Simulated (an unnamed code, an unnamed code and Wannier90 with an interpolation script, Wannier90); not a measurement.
## G0W0 band structure of AlAs (F-43m)

G0W0 gives levels on a mesh alone; what do the bands of AlAs (F-43m) look like between the points?

Calculated with the unnamed code; LDA, Wannier functions and G0W0, plane waves, PAW.

**The experiments to reproduce.**

- Gap 3.018 eV: lowest direct gap at Gamma; earlier measurement quoted from literature, technique not stated; 300 K; bulk crystal (pure AlAs, literature value used as model input) (quoted in “Simultaneous Measurement of Mid-Infrared Refractive Indices in Thin-Film Heterostructures: Methodology and Results for GaAs/AlGaAs”, 2023, arxiv:2301.08293).

**1. Set-up**

Symmetry: F-43m, No. 216, cubic system. The conventional cell has a = 5.661 Å, b = 5.661 Å, c = 5.661 Å, α = 90.00°, β = 90.00°, γ = 90.00°. Nearest to Al lie 4 As at 2.45 Å. As has 4 Al at 2.45 Å nearest. Farther neighbours are not listed.

The cell and positions come from the Crystallography Open Database and are kept as given unless a step says otherwise. The default PAW set here is soft_2. Its files were made with PBE.

**2. LDA bands**

The cheap functional maps the bands first; the places of the edges decide which points the dearer methods must see.

This step: DFT, LDA, plane waves, PAW.

The input, input.yaml:

```yaml
crystal:
  lattice:
    - [0.0, 2.8304, 2.8304]
    - [2.8304, 0.0, 2.8304]
    - [2.8304, 2.8304, 0.0]
  atoms:
    - { symbol: Al, position: [0.0, 0.0, 0.0] }
    - { symbol: As, position: [0.75, 0.75, 0.75] }
kpoints:
  mp_grid: { grid: [8, 8, 8] }
  band_path:
    path:
      - [[0.0, 0.0, 0.0], [-0.5, -0.5, 0.0], [-0.375, -0.375, 0.25]]
      - [[-0.375, 0.0, 0.375], [0.0, 0.0, 0.0], [0.0, 0.0, 0.5], [-0.5, -0.25, 0.25], [-0.5, -0.5, 0.0]]
    npoints: 10
hamiltonian:
  xc: lda
scf:
  occupations: { method: fermi_dirac, width: 0.02 }
  n_extra_bands: 30
output:
  eigenvalues: true
  fatbands: true
  write_density: true
  write_potential: true
  elf: true
  volumetric_format: npy
```

On the command line:

```sh
$ dft run input.yaml --threads 12 --pin off --max-ram 22118MiB --backend cpu --events-out ev --progress --plain --runs-dir out
```

Numbers of over 12 decimals in the logs are rounded to 6 here.

The program printed:

```text
scf.n_extra_bands = 30 over 9 filled bands (N_el = 18.0): the run solves 39 bands
Engine: dft, aarch64-unknown-linux-gnu
Pseudopotentials: kind: paw
Pseudopotential: Al, paw, valence charge 3, recommended cutoff 420 eV (normal), Al.paw
Pseudopotential: As, paw, valence charge 15, recommended cutoff 420 eV (normal), As.paw
Functional definition: SPW92
  exchange = slater_x
  correlation = pw_c
Crystal: 2 atoms, lattice volume = 45.350 Å³
Basis set: ecut = 420 eV, 893 PW (Γ)
Bands: 39, of which v1, the nominal top of the filled ones, is band 9 counted from 1 (8 counted from 0)
Symmetry: 24 space group operations
Space group: F-43m (ITA 216), of the structure as read, at distance tolerance 3.6e-5 Å
k-points: 29 of 512 (time reversal used)
Non-local potential: Al, projectors of the file, l = 0: 2, l = 1: 2, l = 2: 1
Non-local potential: As, projectors of the file, l = 0: 2, l = 1: 2, l = 2: 3, l = 3: 1
PAW form: soft (Blöchl's): semilocal exchange-correlation on the pseudo side does not see the compensation charge
PAW frozen core: Al, regenerated for the run's functional, and the local potential with it (the file was generated under x = pbe(κ = 0.804, μ = 0.219515), c = pbe(β = 0.066725))
PAW frozen core: As, regenerated for the run's functional, and the local potential with it (the file was generated under x = pbe(κ = 0.804, μ = 0.219515), c = pbe(β = 0.066725))
PAW one-centre angular grid: Al, 110 points (default); XC on 64 Gauss nodes
PAW one-centre angular grid: As, 590 points (default); XC on 64 Gauss nodes
Initial density: superposition of atomic densities (neutral atoms: chi_scale 0, normalization atom), corrected by the library's trained network
Initial wavefunctions: pseudopotential atomic-orbital guess
Functional: x = slater, c = lda
SCF iter   1: F=—  HF=-5287.488006 eV  |F-HF|=—  |Δ(HF+E_count)|=         —  Δρ=4.05e-3  dr2=3.98e-3  ethr=1.77e-3  ⟨swp⟩=5.4  Hψ=5246  notcnv=0  defer=387
preconditioner: auto → none  [insulator: Δε(μ)=1.341 eV  Ē_g=26.159 eV  σ=0.020 eV  W_gap=1.00  n_scr=14 (ndim 8)  ℏωp=15.6 eV  f_vac=0.006  D(μ)=0.00/eV (n_scr^D=0)  ε∞_Penn≈1.4]
SCF iter   2: F=—  HF=-5287.487125 eV  |F-HF|=—  |Δ(HF+E_count)|=   8.82e-4  Δρ=1.97e-3  dr2=8.62e-4  ethr=2.21e-5  ⟨swp⟩=1.7  Hψ=1408  notcnv=0  defer=640
SCF iter   3: F=—  HF=-5287.487018 eV  |F-HF|=—  |Δ(HF+E_count)|=   1.07e-4  Δρ=1.36e-4  dr2=6.42e-6  ethr=4.79e-6  ⟨swp⟩=1.0  Hψ=433  notcnv=0  defer=640
SCF iter   4: F=—  HF=-5287.487017 eV  |F-HF|=—  |Δ(HF+E_count)|=   4.30e-7  Δρ=1.41e-5  dr2=5.08e-8  ethr=3.57e-8  ⟨swp⟩=2.2  Hψ=668  notcnv=0  defer=640
iter 5 did not close the SCF: its close was put off for the readings that it lacked (scf_convergence_deferred on its scf_iter line)
SCF iter   5: F=-5287.487017 eV  HF=-5287.487017 eV  |F-HF|=2.40e-8  |Δ(HF+E_count)|=   1.13e-7  Δρ=6.29e-6  dr2=1.45e-8  ethr=2.82e-10  ⟨swp⟩=2.0  Hψ=694  notcnv=0  defer=640
SCF iter   6: F=-5287.487017 eV  HF=-5287.487017 eV  |F-HF|=4.03e-9  |Δ(HF+E_count)|=   8.21e-9  Δρ=2.18e-6  dr2=3.04e-9  ethr=8.07e-11  ⟨swp⟩=8.8  Hψ=7100  notcnv=0
SCF 1 converged in 6 iterations: F = -5287.487017 eV  dr2 = 3.04e-9
[...]
NSCF: frozen V_eff on 62 k-points
SCF converged after 6 iterations
Free energy (F): -5287.487017 eV
Harris-Foulkes:  -5287.487017 eV  (|F-HF|=4.03e-9)
Internal energy: -5287.487017 eV  (E = F + TS)
E sigma→0 (E₀):  -5287.487017 eV
Fermi energy:    6.796645 eV
--- Per-component energies (eV) ---
  E_band       = -272.470194
  E_kinetic    = 127.312524
  E_local      = -2122.490938  (includes V_loc(G=0)·N_el)
  E_nonlocal   = -654.136302
  E_hartree    = 1131.878436
  E_xc         = -118.391710
  E_vxc        = -109.049573  (∫ρ·V_xc dr)
  E_paw        = -2197.453920  (= ΣΔE_a)
  E_vpaw       = 222.134444  (= ΣTr[D̂ρ^β])
  E_aug_tail   = 0.000005  (compensation charges beyond the density's cutoff)
  E_ewald      = -1456.336059
  E_core_change = 2.130947  (= ΣΔE_core)
  E_smearing   = -0.000000  (= −TS)
  E_closure    = 0.000000  (closes the sum)
  Σ components = -5287.487017   (vs F -5287.487017, Δ=0.00e0)
--- Band table (eV; the first three rows and the last of 29) ---
  k-point 0: bands = [... 5 lower, -5.7885, 6.1211, 6.1211, 6.1211, 7.9698, 10.3880, 10.3880, 10.3880, ... 26 higher]
  k-point 1: bands = [... 5 lower, -5.6367, 4.6626, 5.9611, 5.9611, 8.7675, 10.6676, 10.6676, 10.7498, ... 26 higher]
  k-point 2: bands = [... 5 lower, -5.2160, 2.7078, 5.6454, 5.6454, 8.6149, 11.0057, 11.0057, 12.4443, ... 26 higher]
  k-point 28: bands = [... 5 lower, -3.8134, 1.0325, 2.9322, 3.2926, 10.3746, 11.6912, 11.7440, 12.1072, ... 26 higher]
```

It took 1.6 s on 12 threads of Arm Neoverse V2, shared host; peak memory 0.42 GiB.

The column dr2 measures how far the density is from self-consistency, as an energy; F and HF (Harris–Foulkes) agree once it is small.

This step gave:

```
filled bands         : 9
gap                  : 1.351 eV
valence top at       : Γ
conduction bottom at : X
least direct gap     : 1.849 eV
```

The gap is indirect, with the least direct gap 0.50 eV higher.

The electronic bands at the labelled points (eV, zero at the top of the highest nominally filled band):

| point | band 6 | band 7 | band 8 | band 9 | band 10 | band 11 | band 12 | band 13 |
| --- | --- | --- | --- | --- | --- | --- | --- | --- |
| Γ | -11.91 | 0.00 | 0.00 | 0.00 | 1.85 | 4.27 | 4.27 | 4.27 |
| halfway | -11.14 | -3.25 | -1.34 | -1.34 | 2.52 | 3.68 | 6.79 | 6.79 |
| X | -9.97 | -5.44 | -2.17 | -2.17 | 1.35 | 2.21 | 10.19 | 10.19 |
| halfway | -9.96 | -5.36 | -2.72 | -2.07 | 1.71 | 2.95 | 9.44 | 9.45 |
| U | -10.00 | -5.18 | -3.42 | -1.80 | 2.15 | 4.90 | 8.11 | 8.20 |
| jump to K | -10.00 | -5.18 | -3.42 | -1.80 | 2.15 | 4.90 | 8.11 | 8.20 |
| halfway | -11.08 | -3.71 | -2.00 | -0.45 | 3.61 | 4.88 | 5.15 | 5.83 |
| Γ | -11.91 | 0.00 | 0.00 | 0.00 | 1.85 | 4.27 | 4.27 | 4.27 |
| halfway | -11.34 | -3.41 | -0.48 | -0.48 | 2.49 | 4.88 | 4.88 | 6.32 |
| L | -10.51 | -5.58 | -0.82 | -0.82 | 2.02 | 4.65 | 4.65 | 7.60 |
| halfway | -10.25 | -5.27 | -2.70 | -1.54 | 3.59 | 4.17 | 6.63 | 7.56 |
| W | -9.93 | -5.09 | -3.19 | -2.83 | 4.25 | 5.57 | 5.62 | 5.99 |
| halfway | -9.95 | -5.29 | -2.70 | -2.54 | 2.42 | 3.32 | 8.03 | 8.77 |
| X | -9.97 | -5.44 | -2.17 | -2.17 | 1.35 | 2.21 | 10.19 | 10.19 |

The electronic bands as a text plot (rows in eV, shown from -8.0 to 7.4 only):

```
    7.0 |   ++++           ++   ++           +         ++   +
    6.4 |                  ++++             +         + ++ +
    5.8 |    ++              +++++++       +         +   +++
    5.1 |  ++             +    +++  +     +++++    ++    + +
    4.5 |++              +       ++++++++++    ++++++ +++++ +
    3.8 | ++++++        +       +                    ++++  + +
    3.2 |  ++++ +      +     +++ +++                ++      + +
    2.6 |      + ++++ +    ++       +    +++++     +         + ++
    1.9 |++     ++   + ++++          ++++     +++++           +
    1.3 |         +++++                                        ++
    0.6 |
    0.0 |**                      **********
   -0.6 | ***                  ** ****  *  *********
   -1.3 |  * ***           ****  *  *    *        *****
   -1.9 |   *   ***********     * **      *         *  **       *
   -2.6 |    **       **       *           *         **  *******
   -3.2 |      *        *** ***  *          *          ******
   -3.8 |       *          *    *            *
   -4.5 |        *           ***              *
   -5.1 |         ***********                  *     ************
   -5.8 |                                       *****
   -6.4 |
   -7.0 |
   -7.7 |
         Γ           X  U|K            Γ         L        W     X
```

Valence density in the ac plane of a cell with a along [110], b along [-110] and c along [001] of the cube at fractional y = 0.000, with atoms of Al and As within 0.2 Å of it. It is the smooth field of the valence electrons, not physical close to the nuclei.

Values in e/Å³, 8 rows by 16 columns, each cell a mean:
```
 0  0  0  0  0  0  0  0  0  0  0  0  0  0  0  0
 0  0  0  0  0  0  0  0  0  0  0  0  0  0  0  0
 0  0  0  0  0  0  0  0  0  0  0  0  0  0  0  0
 0  0  0  0  0  0  0  0  0  0  0  0  0  0  0  0
 0  0  0  1  1  0  0  0  0  0  0  1  1  0  0  0
 0  0  1 10 15  2  0  0  0  0  1 10 15  2  0  0
 0  0  1  6  9  2  0  0  0  0  1  6  9  2  0  0
 0  0  0  0  0  0  0  0  0  0  0  0  0  0  0  0
```
Columns run along a (8.0 Å), rows up along c (5.7 Å), edges of the conventional cell, whose origin can differ from the input's. Atoms in or near the plane, at fractional coordinates: Al at (0.50, 0.00), Al at (0.00, 0.00), As at (0.75, 0.25), As at (0.25, 0.25).

ELF in the ac plane of a cell with a along [110], b along [-110] and c along [001] of the cube at fractional y = 0.000, with atoms of Al and As within 0.2 Å of it. It is the smooth field of the valence electrons, not physical close to the nuclei.

Ten even steps from '0' (0.02) to '9' (0.89), each cell a mean:
```
0034433441000344334410
1222101122212221011222
4321000013443210000134
3210000012232100000122
1000000000110000000001
0000000000000000000000
0001233100000012331000
0013566420000135664200
0135777642001357776420
0256655664102566556641
2476422676324764226763
4787422688547874226885
4898655899548986558995
1599877998215998779982
1178767883011787678830
```
Columns run along a (8.0 Å), rows up along c (5.7 Å), edges of the conventional cell, whose origin can differ from the input's. Atoms in or near the plane, at fractional coordinates: Al at (0.50, 0.00), Al at (0.00, 0.00), As at (0.75, 0.25), As at (0.25, 0.25).

**3. Overlaps and projections on 16×16×16**

This step: overlaps and projections of LDA states for Wannier90, plane waves, PAW.

input.yaml, the sections that differ from step 2:

```yaml
kpoints:
  mp_grid: { grid: [8, 8, 8] }
scf:
  occupations: { method: fixed }
  n_extra_bands: 30
output:
  wannier:
    kmesh: [16, 16, 16]
    projections:
      - { species: Al, l: s, shell: 3 }
      - { species: Al, l: p, shell: 3 }
      - { species: As, l: p, shell: 4 }
    minimise: false
    seedname: w
    disentanglement: { window: [0.39, 17.61], frozen_window: [0.39, 10.37] }
# crystal, hamiltonian: as in step 2
```

The program printed:

```text
[...]
Crystal: 2 atoms, lattice volume = 45.350 Å³
Basis set: ecut = 420 eV, 893 PW (Γ)
Bands: 39, of which v1, the nominal top of the filled ones, is band 9 counted from 1 (8 counted from 0)
Symmetry: 24 space group operations
[...]
k-points: 29 of 512 (time reversal used)
[...]
--- Band table (eV; the first three rows and the last of 29) ---
  k-point 0: bands = [... 5 lower, -5.7885, 6.1211, 6.1211, 6.1211, 7.9698, 10.3880, 10.3880, 10.3880, ... 26 higher]
  k-point 1: bands = [... 5 lower, -5.6367, 4.6626, 5.9611, 5.9611, 8.7675, 10.6676, 10.6676, 10.7498, ... 26 higher]
  k-point 2: bands = [... 5 lower, -5.2160, 2.7078, 5.6454, 5.6454, 8.6149, 11.0057, 11.0057, 12.4443, ... 26 higher]
  k-point 28: bands = [... 5 lower, -3.8134, 1.0325, 2.9322, 3.2926, 10.3746, 11.6912, 11.7440, 12.1072, ... 26 higher]
[key lines of the parts left out:]
SCF converged after 6 iterations
Free energy (F): -5287.487017 eV
Fermi energy:    6.121075 eV
```

The job ended after 11 s (12 threads; peak memory 2.9 GiB; 50 s of CPU time).

[end of part 1 of 3]

[Paths, hosts, dates, memory and timing lines, banners, echoed tables and standing remarks are left out of the program output.]

[Logs are printed without paths, hosts, clocks, repeated set-up lines and the standing remarks that a program may print on its own settings, such as how far it seeks lower states.]

[Runs of the session that timed out or met a known fault of the program may be left out.]

[Hosts, paths, dates, database ids (printed as entryN), source tags and the programs' standing remarks are cut or masked in the printed files.]
